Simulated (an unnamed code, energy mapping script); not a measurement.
# MnSe: exchange couplings from total energies, part 3 of 3

How strongly do the moments of MnSe couple under PBE+U with a computed U? The plan is to run several orders and fit a Heisenberg model.

PBE with U on Mn d by linear response, ortho-atomic projectors; plane waves, U on orthogonalised atomic orbitals unless named otherwise, collinear spin, no spin–orbit coupling.

So far. Step 10 (Parallel start in cell D (6 atoms)): The run ends ferromagnetic. For each magnetic atom its energy differs from the parallel run of the first cell by 0.05 meV, an error that one common reference would have brought in. Step 11 (Order 8: uncompensated ++−, cell D of 6 atoms): The run ends ferrimagnetic, 34.23 meV a magnetic atom below the parallel order of its cell.

The database entry behind the starting cell differs from later determinations by our own check (about 0.4 % short), so it need not match the best structure at ambient conditions.

## (12) Run 9 (parallel; cell E, 6 atoms)

Level of this step: PBE with U = 4.25 eV on Mn d, ortho-atomic projectors (unnamed code).

The parallel order again, as the reference for this cell.

This run holds the same structure in another cell (b 3.847 → 5.440 Å, c 9.422 → 6.663 Å, α 90.0 → 114.1°, β 90.0 → 106.8°, γ 120.0 → 90.0°).

Input file input.yaml:

```yaml
crystal:
  lattice:
    - [0.0, -2.72, -2.72]
    - [-5.44, 0.0, 0.0]
    - [2.72, 5.44, -2.72]
  atoms:
    - { symbol: Mn, position: [0.666666667, 0.666666667, 0.333333333], spin: 4.5 }
    - { symbol: Mn, position: [0.333333333, 0.333333333, 0.666666667], spin: 4.5 }
    - { symbol: Mn, position: [0.0, 0.0, 0.0], spin: 4.5 }
    - { symbol: Se, position: [0.666666667, 0.166666667, 0.333333333] }
    - { symbol: Se, position: [0.333333333, 0.833333333, 0.666666667] }
    - { symbol: Se, position: [0.0, 0.5, 0.0] }
magnetization:
  spin_polarized: true
kpoints:
  mp_grid: { grid: [7, 7, 7] }
hamiltonian:
  xc: pbe
  hubbard:
    sites:
      - { species: Mn, l: d, u_eff: 4.25 }
      - { site: 0, l: d, u_eff: 4.25, starting_ns: [{ spin: up, occupation_matrix: mn1_major }, { spin: down, occupation_matrix: mn1_minor }] }
      - { site: 1, l: d, u_eff: 4.25, starting_ns: [{ spin: up, occupation_matrix: mn1_major }, { spin: down, occupation_matrix: mn1_minor }] }
      - { site: 2, l: d, u_eff: 4.25, starting_ns: [{ spin: up, occupation_matrix: mn1_major }, { spin: down, occupation_matrix: mn1_minor }] }
    projectors: ortho-atomic
    occupation_matrices:
      mn1_major:
        matrix:
          - [0.993, 0.0, 0.0, 0.0, 0.0]
          - [0.0, 0.998, 0.0, 0.0, 0.0]
          - [0.0, 0.0, 0.998, 0.0, 0.0]
          - [0.0, 0.0, 0.0, 0.993, 0.0]
          - [0.0, 0.0, 0.0, 0.0, 0.998]
      mn1_minor:
        matrix:
          - [0.107, 0.0, 0.0, 0.0, 0.0]
          - [0.0, 0.023, 0.0, 0.0, 0.0]
          - [0.0, 0.0, 0.023, 0.0, 0.0]
          - [0.0, 0.0, 0.0, 0.107, 0.0]
          - [0.0, 0.0, 0.0, 0.0, 0.023]
scf:
  occupations: { method: fermi_dirac, width: 0.05 }
output:
  eigenvalues: true
```

Run with:

```sh
> dft run input.yaml --threads 4 --pin off --max-ram 8192MiB --backend cpu --events-out ev --progress --plain --runs-dir out
```

Numbers of over 12 decimals in the logs are rounded to 6 here.

The program printed:

```text
[...]
Crystal: 6 atoms, lattice volume = 120.742 Å³
Basis set: ecut = 420 eV, 2333 PW (Γ)
Bands: 64, of which v1, the nominal top of the filled ones, is band 47 counted from 1 (46 counted from 0)
Symmetry: 24 space group operations
[...]
k-points: 64 of 343
[...]
Starting moments: Σ|m| = 13.5 μB on 3 of 6 sites
[...]
k-point 0 ↑: bands = [... 43 lower, 5.6214, 5.6214, 7.0552, 7.0552, 7.1811, 7.1811, 9.8076, 9.8076, ... 13 higher]
  k-point 1 ↑: bands = [... 43 lower, 5.5516, 5.7920, 6.6457, 7.0376, 7.2090, 7.7530, 9.1108, 9.3955, ... 13 higher]
  k-point 2 ↑: bands = [... 43 lower, 5.5167, 6.0406, 6.1660, 7.1300, 7.5737, 8.3314, 8.5193, 8.5337, ... 13 higher]
  k-point 63 ↓: bands = [... 43 lower, 13.7965, 13.9055, 13.9057, 13.9345, 13.9345, 14.1056, 14.1056, 14.2197, ... 13 higher]
Occupation matrices written to <dir>
[key lines of the parts left out:]
SCF converged after 11 iterations
Magnetization: 15.0000 μB (54.0000 up, 39.0000 down)
Free energy (F): -28103.306657 eV
Fermi energy:    11.293603 eV
```

Run time: 22 s. Hardware: 4 threads of Arm Neoverse V1, shared host; peak memory 1.1 GiB; 82 s of CPU time.

The run ends ferromagnetic. For each magnetic atom its energy differs from the parallel run of the first cell by -0.08 meV, an error that one common reference would have brought in.

## (13) Order 10: uncompensated ++−, cell E of 6 atoms

This order reverses 6.67 of the 12 neighbours at 3.85 Å, 2.67 of the 6 neighbours at 5.44 Å and 8 of the 24 neighbours at 6.66 Å, counted for an average magnetic atom.

Changes to input.yaml since step 12:

```diff
@@ -8,3 +8,3 @@
     - { symbol: Mn, position: [0.333333333, 0.333333333, 0.666666667], spin: 4.5 }
-    - { symbol: Mn, position: [0.0, 0.0, 0.0], spin: 4.5 }
+    - { symbol: Mn, position: [0.0, 0.0, 0.0], spin: -4.5 }
     - { symbol: Se, position: [0.666666667, 0.166666667, 0.333333333] }
@@ -23,3 +23,3 @@
       - { site: 1, l: d, u_eff: 4.25, starting_ns: [{ spin: up, occupation_matrix: mn1_major }, { spin: down, occupation_matrix: mn1_minor }] }
-      - { site: 2, l: d, u_eff: 4.25, starting_ns: [{ spin: up, occupation_matrix: mn1_major }, { spin: down, occupation_matrix: mn1_minor }] }
+      - { site: 2, l: d, u_eff: 4.25, starting_ns: [{ spin: up, occupation_matrix: mn1_minor }, { spin: down, occupation_matrix: mn1_major }] }
     projectors: ortho-atomic
```

The program printed:

```text
[...]
Crystal: 6 atoms, lattice volume = 120.742 Å³
Basis set: ecut = 420 eV, 2333 PW (Γ)
Bands: 64, of which v1, the nominal top of the filled ones, is band 47 counted from 1 (46 counted from 0)
Symmetry: 8 space group operations
[...]
k-points: 64 of 343
[...]
Starting moments: Σ|m| = 13.5 μB on 3 of 6 sites
[...]
k-point 1 ↑: bands = [... 43 lower, 7.6425, 8.6179, 9.4293, 9.8739, 9.8956, 10.1383, 12.7601, 13.1901, ... 13 higher]
  k-point 2 ↑: bands = [... 43 lower, 8.1659, 8.3639, 8.5304, 9.6464, 9.7548, 10.5818, 12.4498, 13.2691, ... 13 higher]
  k-point 63 ↓: bands = [... 43 lower, 10.0203, 13.3192, 13.3808, 13.6541, 13.8384, 13.8904, 13.9370, 14.0085, ... 13 higher]
Occupation matrices written to <dir>
[key lines of the parts left out:]
SCF converged after 12 iterations
Magnetization: 5.0000 μB (49.0000 up, 44.0000 down)
Free energy (F): -28103.391107 eV
Fermi energy:    11.378641 eV
```

Run time: 21 s. Hardware: 4 threads; peak memory 1.1 GiB.

The run ends ferrimagnetic, 28.25 meV a magnetic atom below the parallel order of its cell.

## (14) The fit

Each energy difference is a sum of couplings weighted by the pairs that the order reverses. A few near shells are fitted to the differences by least squares. Energies are those extrapolated to zero occupation width, not the free energies F.

The orders side by side; each is measured from the parallel order in the same cell and on the same mesh:

| order | atoms | energy (meV a magnetic atom) | moments (μB) | moments kept as typed | opposed neighbours at 3.85, 5.44, 6.66 Å |
| --- | --- | --- | --- | --- | --- |
| parallel in cell A | 4 | 0.00 | 4.57 | yes | 0, 0, 0 |
| compensated +− in cell A | 4 | -40.51 | 4.48 | yes | 6, 6, 12 |
| parallel in cell B | 4 | 0.00 | 4.57 | yes | 0, 0, 0 |
| compensated +− in cell B | 4 | -12.15 | 4.55 | yes | 8, 0, 16 |
| parallel in cell C | 6 | 0.00 | 4.57 | yes | 0, 0, 0 |
| uncompensated ++− in cell C | 6 | -20.91 | 4.52 to 4.54 | yes | 5.33, 1.33, 16 |
| parallel in cell D | 6 | 0.00 | 4.57 | yes | 0, 0, 0 |
| uncompensated ++− in cell D | 6 | -34.23 | 4.47 to 4.52 | yes | 4, 4, 12 |
| parallel in cell E | 6 | 0.00 | 4.57 | yes | 0, 0, 0 |
| uncompensated ++− in cell E | 6 | -28.25 | 4.48 to 4.53 | yes | 6.67, 2.67, 8 |

Fitted to E = −Σ J e·e over ordered pairs of unit vectors (J > 0 favours parallel moments):

| pair | distance (Å) | neighbours | J (meV) |
| --- | --- | --- | --- |
| Mn–Mn | 3.85 | 12 | -0.335 |
| Mn–Mn | 5.44 | 6 | -2.71 |
| Mn–Mn | 6.66 | 24 | -0.195 |
| Mn–Mn | 7.69 | 12 | -0.465 |

Adding the shell at 8.60 Å gives -0.18, -2.6, -0.17, -0.50 and -0.12 meV and a mean-field temperature of 75.5 K, an exact solve that tests nothing.

The script's first fit left out a shell that the energies need; these couplings, and the temperatures drawn from them, were computed anew from the same energies.

In mean field these couplings order at 82.7 K, at q = (0.50, 0.50, 0.50) in fractions of the conventional cell's reciprocal vectors, and give a Curie–Weiss temperature of -236 K.

## (15) Ordering temperature by Monte Carlo

Mean field ignores fluctuations and overstates the ordering temperature, so the model is also sampled. The heat capacity peaks where order sets in.

Classical unit spins with these couplings on 8×8×4 copies of a cell that holds the lowest order (512 spins), heat-bath sweeps, cooled from random directions, 300 sweeps to settle and 900 measured at each temperature.

| T (K) | order along the lowest pattern | net moment | heat capacity (k_B a spin) |
| --- | --- | --- | --- |
| 9.93 | 0.55 | 0.01 | 1.06 |
| 18.5 | 0.42 | 0.01 | 1.26 |
| 27.0 | 0.40 | 0.01 | 1.16 |
| 35.5 | 0.28 | 0.01 | 1.65 |
| 44.1 | 0.27 | 0.02 | 1.77 |
| 52.6 | 0.17 | 0.02 | 1.13 |
| 56.9 | 0.13 | 0.02 | 0.91 |
| 65.4 | 0.10 | 0.02 | 0.59 |
| 73.9 | 0.08 | 0.02 | 0.45 |
| 82.5 | 0.08 | 0.02 | 0.39 |
| 91.0 | 0.07 | 0.02 | 0.28 |

The smoothed heat capacity peaks at 42.6 K. The order column follows one pattern alone; equivalent domains or another pattern share the rest.

## (16) Beside the first set of runs

The first set of orders, under PBE+U (4 eV), took 7.4 min of CPU time summed over its finished orders (seed run apart), these 7.1 min, beside 34 min for the response run.

| quantity | this set | first set |
| --- | --- | --- |
| J at 3.85 Å, meV | -0.335 | -0.395 |
| J at 5.44 Å, meV | -2.71 | -3.03 |
| J at 6.66 Å, meV | -0.195 | -0.206 |
| J at 7.69 Å, meV | -0.465 | -0.495 |
| ordering temperature, mean field, K | 82.7 | 94.6 |
| heat-capacity peak, Monte Carlo, K | 42.6 | 53.1 |

The coupling that led in the first set goes from -3.03 to -2.71 meV.

## (17) Results

| Quantity | Value |
| --- | --- |
| lowest order tried | compensated +− in cell A |
| largest fitted value, Mn–Mn at 5.44 Å | -2.71 meV |
| ordering temperature, mean field | 82.7 K |
| heat-capacity peak, Monte Carlo | 42.6 K |

In words: Of the orders tried, MnSe prefers the order “compensated +− in cell A” under PBE+U (4.25 eV, computed), with 6 of 12 neighbours at 3.85 Å, 6 of 6 neighbours at 5.44 Å and 12 of 24 neighbours at 6.66 Å opposed, and the heat capacity of the fitted model peaks near 43 K (Monte Carlo, classical spins). The coupling at 5.44 Å is 0.90 times that of the first set, at 5.5 times the CPU time. The largest fitted coupling is the Mn–Mn pair at 5.44 Å, antiferromagnetic at -2.7 meV, across a ligand at about 180°. The straight metal–ligand–metal path outweighs the right-angled one, the pattern expected of superexchange through one ligand p orbital, which these runs do not test. The orders also reverse pairs at 8.60 Å, which are not fitted, so the fitted values hold their part too. With 5 differences for 4 couplings the fit misses by 1.5 meV at most, a small part of the spread. In the fitted orders moments change by up to 2.2 % against the parallel run of the same cell, so their size stays put. Monte Carlo puts the peak at 0.51 of the mean-field temperature, since mean field leaves out fluctuations. In tests on simple cubic and body-centred models such peaks lay 5 to 6 % under the bulk value. On cooling, the order along the one computed pattern stays at or under 0.55: the model settles in an equivalent domain, a degenerate mixture or another order. The Curie–Weiss temperature is 5.5 times the peak temperature in size, a mark of frustration. The parallel order holds 5 μB a magnetic atom, spin 2.5; the common factor (S+1)/S would raise the classical 42.6 K to 59.6 K, a correction that often overshoots. The classical value and the one scaled by (S+1)/S differ by a factor of 1.4, so closeness of either to the measured temperature is partly a matter of convention.

Calculation against experiment:

| quantity | measured | PBE+U (4.25 eV, computed), Monte Carlo | PBE+U (4.25 eV, computed), Monte Carlo × (S+1)/S |
| --- | --- | --- | --- |
| ordering temperature (spin model) (K) | 130 | 43 (-67.2 %) | 60 (-54.1 %) |

Measured values from arxiv:1410.6562 (2014).

How well it matches: For the ordering temperature, of the levels listed nearest comes PBE+U (4.25 eV, computed), Monte Carlo × (S+1)/S (-54.1 %, a clear miss) and farthest PBE+U (4.25 eV, computed), Monte Carlo (-67.2 %, a clear miss). A U picked for its result is no test. No cell relaxation is part of this session.

[Logs and program files are shortened in this print: banners, set-up blocks, solver, clock and traceback lines can be left out without a mark of their own.]

[Logs are printed without paths, hosts, clocks, repeated set-up lines and the standing remarks that a program may print on its own settings, such as how far it seeks lower states.]

[Hosts, paths, dates, database ids (printed as entryN), source tags and the programs' standing remarks are cut or masked in the printed files.]

[Where a cell is said to come from a database of computed structures, the database is the Materials Project.]
